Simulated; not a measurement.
# Na_i (6-fold void) (0) in a 56-atom cell of Na2MoO4 (Fd-3m)

One charge state (0) of a self-interstitial in Na2MoO4 (Fd-3m), run in a cell of 56 host atoms with 1 Na put in.

Program: an electronic-structure code. Level of theory: plane-wave PAW DFT, PBEsol; relaxation and single points of a defect supercell. Results are calculated unless marked as measured.

## (1) The starting structure

The cell holds 57 atoms: 17 Na, 8 Mo and 32 O. Its edges and angles: a = 9.086 Å, b = 9.086 Å, c = 9.086 Å, α = 90.0°, β = 90.0°, γ = 90.0°. It derives from Na2MoO4 (space group Fd-3m). Nearest the centre at fractional (0.397, 0.625, 0.353): Na57 at 0.00 Å, O36 at 1.98 Å, O54 at 1.98 Å, Mo20 at 1.99 Å, Mo22 at 1.99 Å, O49 at 2.19 Å, O26 at 2.19 Å, O30 at 2.37 Å.

Screening for the image-charge correction: ε∞ = 2.94, ε0 = 6.43, from a response run on this crystal (DFPT, PBEsol) at that run's own cell.

The cell's shortest repeat is 9.1 Å.

The run is spin-polarised, with the moment locked to 1 μB.

## (2) Relaxing the atoms, PBEsol

Each atom starts 0.05 Å or so off its site in a random direction: a symmetric start keeps its symmetry, and would miss off-centre moves and Jahn–Teller distortions. Forces are taken at one point at (¼, ¼, ¼). The electron count is odd, so at least one spin is unpaired; this run locks the moment at 1 μB.

File q0_M1.relax/input.yaml:

```yaml
crystal:
  lattice:
    - [9.08573038, 0.0, 0.0]
    - [0.0, 9.08573038, 0.0]
    - [0.0, 0.0, 9.08573038]
  atoms:
    - { symbol: Na, position: [0.125, 0.125, 0.125] }
    - { symbol: Na, position: [0.125, 0.625, 0.625] }
    - { symbol: Na, position: [0.625, 0.125, 0.625] }
    - { symbol: Na, position: [0.625, 0.625, 0.125] }
    - { symbol: Na, position: [0.125, 0.375, 0.375] }
    - { symbol: Na, position: [0.125, 0.875, 0.875] }
    - { symbol: Na, position: [0.625, 0.375, 0.875] }
    - { symbol: Na, position: [0.625, 0.875, 0.375] }
    - { symbol: Na, position: [0.375, 0.375, 0.125] }
    - { symbol: Na, position: [0.375, 0.875, 0.625] }
    - { symbol: Na, position: [0.875, 0.375, 0.625] }
    - { symbol: Na, position: [0.875, 0.875, 0.125] }
    - { symbol: Na, position: [0.375, 0.125, 0.375] }
    - { symbol: Na, position: [0.375, 0.625, 0.875] }
    - { symbol: Na, position: [0.875, 0.125, 0.875] }
    - { symbol: Na, position: [0.875, 0.625, 0.375] }
    - { symbol: Mo, position: [0.0, 0.0, 0.5] }
    - { symbol: Mo, position: [0.0, 0.5, 0.0] }
    - { symbol: Mo, position: [0.5, 0.0, 0.0] }
    - { symbol: Mo, position: [0.5, 0.5, 0.5] }
    - { symbol: Mo, position: [0.25, 0.25, 0.75] }
    - { symbol: Mo, position: [0.25, 0.75, 0.25] }
    - { symbol: Mo, position: [0.75, 0.25, 0.25] }
    - { symbol: Mo, position: [0.75, 0.75, 0.75] }
    - { symbol: O, position: [0.36275759, 0.36275759, 0.86275759] }
    - { symbol: O, position: [0.36275759, 0.86275759, 0.36275759] }
    - { symbol: O, position: [0.86275759, 0.36275759, 0.36275759] }
    - { symbol: O, position: [0.86275759, 0.86275759, 0.86275759] }
    - { symbol: O, position: [0.38724241, 0.11275759, 0.11275759] }
    - { symbol: O, position: [0.38724241, 0.61275759, 0.61275759] }
    - { symbol: O, position: [0.88724241, 0.11275759, 0.61275759] }
    - { symbol: O, position: [0.88724241, 0.61275759, 0.11275759] }
    - { symbol: O, position: [0.11275759, 0.11275759, 0.38724241] }
    - { symbol: O, position: [0.11275759, 0.61275759, 0.88724241] }
    - { symbol: O, position: [0.61275759, 0.11275759, 0.88724241] }
    - { symbol: O, position: [0.61275759, 0.61275759, 0.38724241] }
    - { symbol: O, position: [0.11275759, 0.38724241, 0.11275759] }
    - { symbol: O, position: [0.11275759, 0.88724241, 0.61275759] }
    - { symbol: O, position: [0.61275759, 0.38724241, 0.61275759] }
    - { symbol: O, position: [0.61275759, 0.88724241, 0.11275759] }
    - { symbol: O, position: [0.13724241, 0.13724241, 0.86275759] }
    - { symbol: O, position: [0.13724241, 0.63724241, 0.36275759] }
    - { symbol: O, position: [0.63724241, 0.13724241, 0.36275759] }
    - { symbol: O, position: [0.63724241, 0.63724241, 0.86275759] }
    - { symbol: O, position: [0.13724241, 0.36275759, 0.63724241] }
    - { symbol: O, position: [0.13724241, 0.86275759, 0.13724241] }
    - { symbol: O, position: [0.63724241, 0.36275759, 0.13724241] }
    - { symbol: O, position: [0.63724241, 0.86275759, 0.63724241] }
    - { symbol: O, position: [0.38724241, 0.38724241, 0.38724241] }
    - { symbol: O, position: [0.38724241, 0.88724241, 0.88724241] }
    - { symbol: O, position: [0.88724241, 0.38724241, 0.88724241] }
    - { symbol: O, position: [0.88724241, 0.88724241, 0.38724241] }
    - { symbol: O, position: [0.36275759, 0.13724241, 0.63724241] }
    - { symbol: O, position: [0.36275759, 0.63724241, 0.13724241] }
    - { symbol: O, position: [0.86275759, 0.13724241, 0.13724241] }
    - { symbol: O, position: [0.86275759, 0.63724241, 0.63724241] }
  supercell: [1, 1, 1]
  defects:
    - { interstitial: { symbol: Na, position: [0.397476, 0.625, 0.352524] } }
basis:
  ecutwfc: 420
  xc_grid: 2
hamiltonian:
  xc: pbesol
kpoints:
  mp_grid: { grid: [1, 1, 1], shift: [0.25, 0.25, 0.25] }
magnetization:
  spin_polarized: true
  initial_magnetization: 1
  spin_locking: { lock_magnetization: hard }
scf:
  occupations: { method: fixed }
  max_iter: 60
output:
  forces: true
  charged_corrections: { epsilon: 2.94, static_epsilon: 6.43 }
relax:
  f_tol: 0.02
  max_steps: 80
  random_displacement: { amplitude: 0.05, seed: 7114 }
checkpoint:
  write: "../q0_M1.relax.run"
  compress: false
  write_wavefunctions: true
  write_every: 100000
```

The run is started by

```console
> dft run input.yaml --threads 4 --pin off --max-ram 7536MiB --backend cpu --events-out ev --progress --plain --runs-dir out
```

Numbers of over 12 decimals in the logs are rounded to 6 here.

The log of the run:

```text
[... repeated set-up lines and file paths are left out, and long positions are rounded to six places ...]
Engine: dft, x86_64-unknown-linux-gnu
Pseudopotentials: kind: paw
Pseudopotential: Na, paw, valence charge 9, recommended cutoff 420 eV (normal), Na.paw
Pseudopotential: Mo, paw, valence charge 14, recommended cutoff 420 eV (normal), Mo.paw
Pseudopotential: O, paw, valence charge 6, recommended cutoff 420 eV (normal), O.paw
Functional definition: PBEsol
  exchange = pbesol_x
  correlation = pbesol_c
Crystal: 57 atoms, lattice volume = 750.032 Å³
Basis set: ecut = 420 eV, 14771 PW (Γ), exchange–correlation on 128×128×128 points (8 copies of the dense FFT grid, shifted against one another)
Bands: 286, of which v1, the nominal top of the filled ones, is band 229 counted from 1 (228 counted from 0)
Symmetry: 1 space group operations
k-points: 1
Non-local potential: Na, projectors of the file, l = 0: 3, l = 1: 2, l = 2: 1
Non-local potential: Mo, projectors of the file, l = 0: 3, l = 1: 2, l = 2: 2, l = 3: 1
Non-local potential: O, projectors of the file, l = 0: 2, l = 1: 2, l = 2: 1
PAW form: soft (Blöchl's): semilocal exchange-correlation on the pseudo side does not see the compensation charge
PAW frozen core: Na, regenerated for the run's functional, and the local potential with it (the file was generated under x = pbe(κ = 0.804, μ = 0.219515), c = pbe(β = 0.066725))
PAW frozen core: Mo, regenerated for the run's functional, and the local potential with it (the file was generated under x = pbe(κ = 0.804, μ = 0.219515), c = pbe(β = 0.066725))
PAW frozen core: O, regenerated for the run's functional, and the local potential with it (the file was generated under x = pbe(κ = 0.804, μ = 0.219515), c = pbe(β = 0.066725))
PAW one-centre angular grid: Na, 110 points (default); XC on 64 Gauss nodes
PAW one-centre angular grid: Mo, 590 points (default); XC on 64 Gauss nodes
PAW one-centre angular grid: O, 110 points (default); XC on 64 Gauss nodes
Initial density: superposition of atomic densities (chi_scale 0.1, normalization cell, long waves kept (reshape's long-wave potential 0.42 eV rms))
Starting moments: Σ|m| = 1 μB on 57 of 57 sites
Initial wavefunctions: pseudopotential atomic-orbital guess
Functional: x = pbesol(κ = 0.804, μ = 0.123457), c = pbesol(β = 0.046)
SCF iter   1: F=—  HF=-82316.810146 eV  |F-HF|=—  |Δ(HF+E_count)|=         —  Δρ=6.82e-2 (↑6.71e-2 ↓6.82e-2)  dr2=2.74e2  dr2_m=1.98e-2  M=1.000 μB ∫|m|=1.004 μB  β_m=0.30  ethr=3.10e-3  ⟨swp⟩=5.0  Hψ=1678  notcnv=0  defer=100
preconditioner: auto → Resta (q_TF=auto, 2.512 Å⁻¹)  ε∞=3.9  [insulator: Δε(μ)=0.207 eV  Ē_g=12.420 eV  n_scr=202 (ndim 8)  ℏωp=21.2 eV  f_vac=0.000  ε∞_Penn≈3.9]
spin=Collinear: Resta preconditioning applied to the charge; magnetization (m = ρ↑ − ρ↓) channel mixes plain (no charge-response kernel on spin).
SCF iter   2: F=—  HF=-82263.486011 eV  |F-HF|=—  |Δ(HF+E_count)|=    5.33e1  Δρ=3.51e-2 (↑3.51e-2 ↓3.49e-2)  dr2=6.51e1  dr2_m=3.08e-1  M=1.000 μB ∫|m|=1.057 μB  β_m=0.40  ethr=3.10e-3  ⟨swp⟩=3.0  Hψ=1083  notcnv=0  defer=108
SCF iter   3: F=—  HF=-82248.042588 eV  |F-HF|=—  |Δ(HF+E_count)|=    1.54e1  Δρ=2.26e-2 (↑2.26e-2 ↓1.55e-2)  dr2=1.44e1  dr2_m=4.20e-1  M=1.000 μB ∫|m|=1.129 μB  β_m=0.46  ethr=3.10e-3  ⟨swp⟩=3.5  Hψ=1266  notcnv=0  defer=108
SCF iter   4: F=—  HF=-82245.590115 eV  |F-HF|=—  |Δ(HF+E_count)|=    2.45e0  Δρ=1.46e-2 (↑1.46e-2 ↓8.96e-3)  dr2=6.57e0  dr2_m=1.98e-1  M=1.000 μB ∫|m|=1.089 μB  β_m=0.47  ethr=3.10e-3  ⟨swp⟩=3.0  Hψ=723  notcnv=0  defer=106
SCF iter   5: F=—  HF=-82244.297221 eV  |F-HF|=—  |Δ(HF+E_count)|=    1.29e0  Δρ=5.28e-3 (↑5.28e-3 ↓4.54e-3)  dr2=1.07e0  dr2_m=1.20e-2  M=1.000 μB ∫|m|=1.060 μB  β_m=0.54  ethr=1.44e-3  ⟨swp⟩=2.0  Hψ=716  notcnv=0  defer=108
SCF iter   6: F=—  HF=-82244.125016 eV  |F-HF|=—  |Δ(HF+E_count)|=   1.72e-1  Δρ=7.55e-3 (↑7.55e-3 ↓3.06e-3)  dr2=1.30e0  dr2_m=7.82e-2  M=1.000 μB ∫|m|=1.084 μB  β_m=0.48  ethr=2.35e-4  ⟨swp⟩=3.5  Hψ=1175  notcnv=0  defer=109
SCF iter   7: F=—  HF=-82244.047672 eV  |F-HF|=—  |Δ(HF+E_count)|=   7.73e-2  Δρ=6.70e-3 (↑6.70e-3 ↓1.26e-3)  dr2=7.28e-1  dr2_m=7.37e-2  M=1.000 μB ∫|m|=1.081 μB  β_m=0.43  ethr=2.35e-4  ⟨swp⟩=4.5  Hψ=961  notcnv=0  defer=109
SCF iter   8: F=—  HF=-82244.032304 eV  |F-HF|=—  |Δ(HF+E_count)|=   1.54e-2  Δρ=1.22e-3 (↑1.22e-3 ↓7.37e-4)  dr2=1.80e-2  dr2_m=1.77e-3  M=1.000 μB ∫|m|=1.070 μB  β_m=0.47  ethr=1.59e-4  ⟨swp⟩=3.5  Hψ=477  notcnv=0  defer=108
SCF iter   9: F=—  HF=-82244.036318 eV  |F-HF|=—  |Δ(HF+E_count)|=   4.01e-3  Δρ=6.66e-4 (↑6.66e-4 ↓4.35e-4)  dr2=8.50e-3  dr2_m=5.02e-4  M=1.000 μB ∫|m|=1.071 μB  β_m=0.52  ethr=3.94e-6  ⟨swp⟩=2.5  Hψ=791  notcnv=0  defer=111
SCF iter  10: F=—  HF=-82244.040270 eV  |F-HF|=—  |Δ(HF+E_count)|=   3.95e-3  Δρ=1.68e-4 (↑1.68e-4 ↓1.49e-4)  dr2=7.24e-4  dr2_m=1.34e-5  M=1.000 μB ∫|m|=1.072 μB  β_m=0.51  ethr=1.86e-6  ⟨swp⟩=2.5  Hψ=917  notcnv=0  defer=111
SCF iter  11: F=—  HF=-82244.040530 eV  |F-HF|=—  |Δ(HF+E_count)|=   2.60e-4  Δρ=7.46e-5 (↑7.46e-5 ↓5.74e-5)  dr2=1.09e-4  dr2_m=5.33e-6  M=1.000 μB ∫|m|=1.072 μB  β_m=0.59  ethr=1.58e-7  ⟨swp⟩=2.5  Hψ=680  notcnv=0  defer=111
SCF iter  12: F=—  HF=-82244.040610 eV  |F-HF|=—  |Δ(HF+E_count)|=   8.00e-5  Δρ=3.68e-5 (↑3.68e-5 ↓2.98e-5)  dr2=2.54e-5  dr2_m=1.20e-6  M=1.000 μB ∫|m|=1.072 μB  β_m=0.67  ethr=2.39e-8  ⟨swp⟩=2.0  Hψ=814  notcnv=0  defer=111
SCF iter  13: F=—  HF=-82244.040627 eV  |F-HF|=—  |Δ(HF+E_count)|=   1.71e-5  Δρ=5.29e-5 (↑5.29e-5 ↓2.14e-5)  dr2=6.26e-5  dr2_m=3.84e-6  M=1.000 μB ∫|m|=1.072 μB  β_m=0.56  ethr=2.19e-9  ⟨swp⟩=4.0  Hψ=1483  notcnv=0  recentre
SCF iter  14: F=—  HF=-82244.040626 eV  |F-HF|=—  |Δ(HF+E_count)|=   1.33e-6  Δρ=2.36e-5 (↑2.36e-5 ↓7.11e-6)  dr2=1.13e-5  dr2_m=8.45e-7  M=1.000 μB ∫|m|=1.072 μB  β_m=0.50  ethr=5.55e-9  ⟨swp⟩=2.5  Hψ=672  notcnv=0  defer=111
SCF iter  15: F=—  HF=-82244.040626 eV  |F-HF|=—  |Δ(HF+E_count)|=   1.10e-8  Δρ=5.85e-6 (↑5.85e-6 ↓2.93e-6)  dr2=5.14e-7  dr2_m=4.96e-8  M=1.000 μB ∫|m|=1.072 μB  β_m=0.56  ethr=2.19e-9  ⟨swp⟩=3.0  Hψ=1039  notcnv=0
SCF iter  16: F=-82244.040626 eV  HF=-82244.040626 eV  |F-HF|=5.08e-8  |Δ(HF+E_count)|=   8.53e-8  Δρ=2.39e-6 (↑2.39e-6 ↓1.70e-6)  dr2=1.36e-7  dr2_m=6.31e-9  M=1.000 μB ∫|m|=1.072 μB  ethr=1.12e-10  ⟨swp⟩=2.0  Hψ=1037  notcnv=0
SCF 1 converged in 16 iterations: F = -82244.040626 eV  dr2 = 1.36e-7
  greatest PAW one-centre occupation: 1.017 electrons in one spin orbital (limit 2), on the Na atom at site 56 (counted from 0), in its partial waves of l = 1
[...]
relax step   6: F+E_penalty+E_count = -82248.67742164 eV  Δ(F+E_penalty+E_count) = -1.003e-2 eV  max|allowed force component| = 4.025e-1 eV/Å  Δτ_max = 0.1000 Å  (14 SCF iters, dr2 threshold 8.30e-7 eV, accepted)
relax step   7: F+E_penalty+E_count = -82248.69059834 eV  Δ(F+E_penalty+E_count) = -1.318e-2 eV  max|allowed force component| = 4.754e-2 eV/Å  Δτ_max = 0.0460 Å  (11 SCF iters, dr2 threshold 1.44e-5 eV, accepted)
relax step   8: F+E_penalty+E_count = -82248.69140034 eV  Δ(F+E_penalty+E_count) = -8.020e-4 eV  max|allowed force component| = 2.467e-2 eV/Å  Δτ_max = 0.0073 Å  (11 SCF iters, accepted)
relax step   9: F+E_penalty+E_count = -82248.69282596 eV  Δ(F+E_penalty+E_count) = -1.426e-3 eV  max|allowed force component| = 1.318e-1 eV/Å  Δτ_max = 0.0799 Å  (13 SCF iters, accepted)
relax step  10: F+E_penalty+E_count = -82248.69539052 eV  Δ(F+E_penalty+E_count) = -2.565e-3 eV  max|allowed force component| = 1.247e-1 eV/Å  Δτ_max = 0.0253 Å  (10 SCF iters, dr2 threshold 4.68e-6 eV, accepted)
relax step  11: F+E_penalty+E_count = -82248.69786424 eV  Δ(F+E_penalty+E_count) = -2.474e-3 eV  max|allowed force component| = 8.785e-2 eV/Å  Δτ_max = 0.0716 Å  (11 SCF iters, dr2 threshold 1.39e-5 eV, accepted)
relax step  12: F+E_penalty+E_count = -82248.69142968 eV  Δ(F+E_penalty+E_count) = +6.435e-3 eV  max|allowed force component| = 3.424e-1 eV/Å  Δτ_max = 0.0390 Å  (13 SCF iters, dr2 threshold 3.83e-6 eV, rejected (line search))
relax step  13: F+E_penalty+E_count = -82248.70012514 eV  Δ(F+E_penalty+E_count) = -2.261e-3 eV  max|allowed force component| = 1.921e-2 eV/Å  Δτ_max = 0.0188 Å  (14 SCF iters, accepted)
relax step  14: F+E_penalty+E_count = -82248.70036163 eV  Δ(F+E_penalty+E_count) = -2.365e-4 eV  max|allowed force component| = 3.535e-2 eV/Å  Δτ_max = 0.0085 Å  (11 SCF iters, accepted)
relax step  15: F+E_penalty+E_count = -82248.70059295 eV  Δ(F+E_penalty+E_count) = -2.313e-4 eV  max|allowed force component| = 2.811e-2 eV/Å  Δτ_max = 0.0081 Å  (10 SCF iters, accepted)
relax step  16: F+E_penalty+E_count = -82248.70066816 eV  Δ(F+E_penalty+E_count) = -7.521e-5 eV  max|allowed force component| = 1.007e-2 eV/Å  Δτ_max = 0.0050 Å  (9 SCF iters, dr2 threshold 5.00e-7 eV, accepted)
iter 1 solved again at ethr=3.99e-12 eV; its pass at ethr=3.10e-3 eV (dr2=1.82e-8 eV) is discarded
SCF iter   1: F=—  HF=-82248.700668 eV  |F-HF|=—  |Δ(HF+E_count)|=         —  Δρ=7.89e-7 (↑7.89e-7 ↓7.80e-7)  dr2=1.82e-8  dr2_m=2.61e-10  M=1.000 μB ∫|m|=1.085 μB  β_m=0.30  ethr=3.99e-12  ⟨swp⟩=1.0  Hψ=1392  notcnv=0  defer=93
iter 2 did not close the SCF: its close was put off for a magnetic moment that had not settled (scf_convergence_deferred on its scf_iter line)
SCF iter   2: F=-82248.700668 eV  HF=-82248.700668 eV  |F-HF|=8.53e-9  |Δ(HF+E_count)|=   1.95e-9  Δρ=8.23e-7 (↑8.23e-7 ↓2.18e-7)  dr2=1.19e-8  dr2_m=1.14e-9  M=1.000 μB ∫|m|=1.085 μB  β_m=0.30  ethr=3.99e-12  ⟨swp⟩=2.0  Hψ=1029  notcnv=0
iter 3 did not close the SCF: its close was put off for a magnetic moment that had not settled (scf_convergence_deferred on its scf_iter line)
SCF iter   3: F=-82248.700668 eV  HF=-82248.700668 eV  |F-HF|=3.03e-8  |Δ(HF+E_count)|=   1.05e-9  Δρ=1.32e-6 (↑1.32e-6 ↓2.09e-7)  dr2=3.54e-8  dr2_m=2.83e-9  M=1.000 μB ∫|m|=1.085 μB  β_m=0.22  ethr=2.60e-12  ⟨swp⟩=1.0  Hψ=1180  notcnv=0  recentre
SCF iter   4: F=-82248.700668 eV  HF=-82248.700668 eV  |F-HF|=3.35e-10  |Δ(HF+E_count)|=  9.31e-10  Δρ=2.84e-7 (↑2.84e-7 ↓1.55e-7)  dr2=1.10e-9  dr2_m=1.45e-10  M=1.000 μB ∫|m|=1.085 μB  ethr=2.60e-12  ⟨swp⟩=1.0  Hψ=1153  notcnv=0
SCF 17 converged in 4 iterations: F = -82248.700668 eV  dr2 = 1.10e-9
relax step  17: F+E_penalty+E_count = -82248.70066817 eV  Δ(F+E_penalty+E_count) = -1.224e-8 eV  max|allowed force component| = 1.007e-2 eV/Å  Δτ_max = 0.0000 Å  (4 SCF iters, accepted)
NSCF: frozen V_eff on 1 k-points
the band table was solved once a step of the walk had ended and its energy, with any forces and stress, was formed, with the checks that follow a solve (2266 applications of the Hamiltonian). They found nothing against the state; [...]
SCF converged after 4 iterations
Magnetization: 1.0000 μB (229.0000 up, 228.0000 down)
Absolute magnetization: 1.0916 μB (∫|ρ↑−ρ↓|, with the PAW one-centre terms)
Spin contamination: 0.0021 ħ² per cell (⟨S²⟩ above its minimum at these occupations)
Per-site moments (μB) at R_I (Å): [(0.000124562, 0.924810), (0.00163493, 0.966374), (0.000124127, 0.925090), [... 54 left out ...]
Free energy (F): -82248.700668 eV
Harris-Foulkes:  -82248.700668 eV  (|F-HF|=3.35e-10)
Internal energy: -82248.700668 eV  (E = F + TS)
E sigma→0 (E₀):  -82248.700668 eV
Fermi energy:    8.534527 (↑ 8.534527, ↓ 4.648250) eV
--- Per-component energies (eV) ---
  E_band       = -5624.261718
  E_kinetic    = 11154.735317
  E_local      = -42651.243425  (includes V_loc(G=0)·N_el)
  E_nonlocal   = 4663.568648
  E_hartree    = 14903.582669
  E_xc         = -4433.568713
  E_vxc        = -5648.859125  (∫ρ·V_xc dr)
  E_paw        = -34322.284835  (= ΣΔE_a)
  E_vpaw       = -2949.708217  (= ΣTr[D̂ρ^β])
  E_aug_tail   = 0.079681  (compensation charges beyond the density's cutoff)
  E_ewald      = -31567.303412
  E_core_change = 3.733402  (= ΣΔE_core)
  E_smearing   = -0.000000  (= −TS)
  E_closure    = 0.000000  (closes the sum)
  Σ components = -82248.700668   (vs F -82248.700668, Δ=0.00e0)
--- Forces (eV/Å), atoms counted from 1 ---
  atom   1  Na     0.00039515    -0.00309557     0.00156400
  atom   2  Na     0.00162936     0.00110544    -0.00277785
  [... 1 atom left out ...]
  atom   4  Na    -0.00048882     0.00035275     0.00157822
  [... 15 atoms left out ...]
  atom  20  Mo     0.00617263    -0.00694326    -0.00686357
  [... 1 atom left out ...]
  atom  22  Mo     0.00370835     0.01007034     0.00372110
  [... 3 atoms left out ...]
  atom  26  O     -0.00461974    -0.00343324    -0.00809342
  [... 3 atoms left out ...]
  atom  30  O     -0.00528924     0.00689865     0.00666533
  [... 5 atoms left out ...]
  atom  36  O     -0.00288226    -0.00156175     0.00302376
  [... 5 atoms left out ...]
  atom  42  O     -0.00241391    -0.00287963    -0.00104825
  [... 6 atoms left out ...]
  atom  49  O     -0.00209208    -0.00199391    -0.00070044
  [... 4 atoms left out ...]
  atom  54  O     -0.00116024     0.00111603    -0.00211417
  [... 2 atoms left out ...]
  atom  57  Na     0.00420050    -0.00272099     0.00541454
  max |Σ_I F_I| component: 9.59e-6 eV/Å
--- Band table (eV) ---
  k-point 0 ↑: bands = ["-55.8288", "-55.8282", "-55.8253", "-55.8241", [... 278 left out ...] "14.6035", "14.6390", "14.6919", "14.8673"]
  k-point 0 ↓: bands = ["-55.8245", "-55.8239", "-55.8214", "-55.8203", [... 278 left out ...] "14.6330", "14.6575", "14.7127", "14.8815"]
--- Relaxed structure (17 steps of the walk, 15 accepted, 0 SCFs on fresh bases) ---
  F+E_penalty+E_count = -82248.70066817 eV   max|allowed force component| = 1.007e-2 eV/Å
  atoms:
    - { symbol: Na, position: [0.118382, 0.139893, 0.119555] }
    - { symbol: Na, position: [0.124834, 0.626161, 0.626787] }
    [... 1 atom left out ...]
    - { symbol: Na, position: [0.625922, 0.624924, 0.123217] }
    [... 15 atoms left out ...]
    - { symbol: Mo, position: [0.526680, 0.472654, 0.536508] }
    [... 1 atom left out ...]
    - { symbol: Mo, position: [0.224486, 0.778617, 0.213385] }
    [... 3 atoms left out ...]
    - { symbol: O, position: [0.347151, 0.872936, 0.340064] }
    [... 3 atoms left out ...]
    - { symbol: O, position: [0.400593, 0.599461, 0.624600] }
    [... 5 atoms left out ...]
    - { symbol: O, position: [0.622481, 0.595067, 0.410446] }
    [... 5 atoms left out ...]
    - { symbol: O, position: [0.128415, 0.656220, 0.339286] }
    [... 6 atoms left out ...]
    - { symbol: O, position: [0.404120, 0.377979, 0.410154] }
    [... 4 atoms left out ...]
    - { symbol: O, position: [0.350478, 0.651555, 0.125308] }
    [... 2 atoms left out ...]
    - { symbol: Na, position: [0.375180, 0.625231, 0.374871] }
```

It took 3.3 min on 4 threads of Intel Xeon 6975P-C (Granite Rapids), shared host; peak memory 2.5 GiB.

Step by step:

```tsv
step	energy less that of the first step (eV)	largest force component (eV/Å)
1	0.0000	7.1540
2	-3.2865	2.2333
3	-4.4066	0.3870
4	-4.4006	0.7307
5	-4.6268	0.1153
6	-4.6368	0.4025
7	-4.6500	0.0475
8	-4.6508	0.0247
9	-4.6522	0.1318
10	-4.6548	0.1247
11	-4.6572	0.0879
12	-4.6508	0.3424
13	-4.6595	0.0192
14	-4.6597	0.0354
15	-4.6600	0.0281
16	-4.6600	0.0101
17	-4.6600	0.0101
```

Relaxation steps 4, 12 were tried and not accepted.

The atoms that moved most (Å, from the sites as typed, ahead of the random displacement, the mean shift of all atoms taken out):

```tsv
atom	dx	dy	dz	length
Mo22	-0.232	0.255	-0.336	0.481
Mo20	0.242	-0.253	0.329	0.480
O39	0.285	-0.274	0.258	0.472
O46	-0.276	0.276	-0.264	0.471
O42	-0.081	0.167	-0.216	0.285
Na57	-0.203	-0.003	0.200	0.285
O36	0.088	-0.166	0.208	0.280
O49	0.153	-0.089	0.205	0.271
```

The largest force component ends at 0.0101 eV/Å, within the tolerance of 0.02 eV/Å. The energy fell by 4.66 eV, counted from the randomly displaced start.

Neighbours of Na57 at the end:

```tsv
atom	distance (Å)
O42	2.283
O49	2.284
O36	2.287
O26	2.287
O54	2.291
O30	2.293
Mo22	2.443
Mo20	2.444
```

(Part 1 of 2 ends here.)

[Logs are printed without paths, hosts, clocks, repeated set-up lines and the standing remarks that a program may print on its own settings, such as how far it seeks lower states.]

[Hosts, paths, dates, database ids (printed as entryN), source tags and the programs' standing remarks are cut or masked in the printed files.]

[A defect's name tells the site on which it was built; relaxed atoms can leave that site.]

[For some hosts the program warned that the k-mesh of the response run may be too coarse for force constants and the static dielectric constant; such warnings are not shown here.]
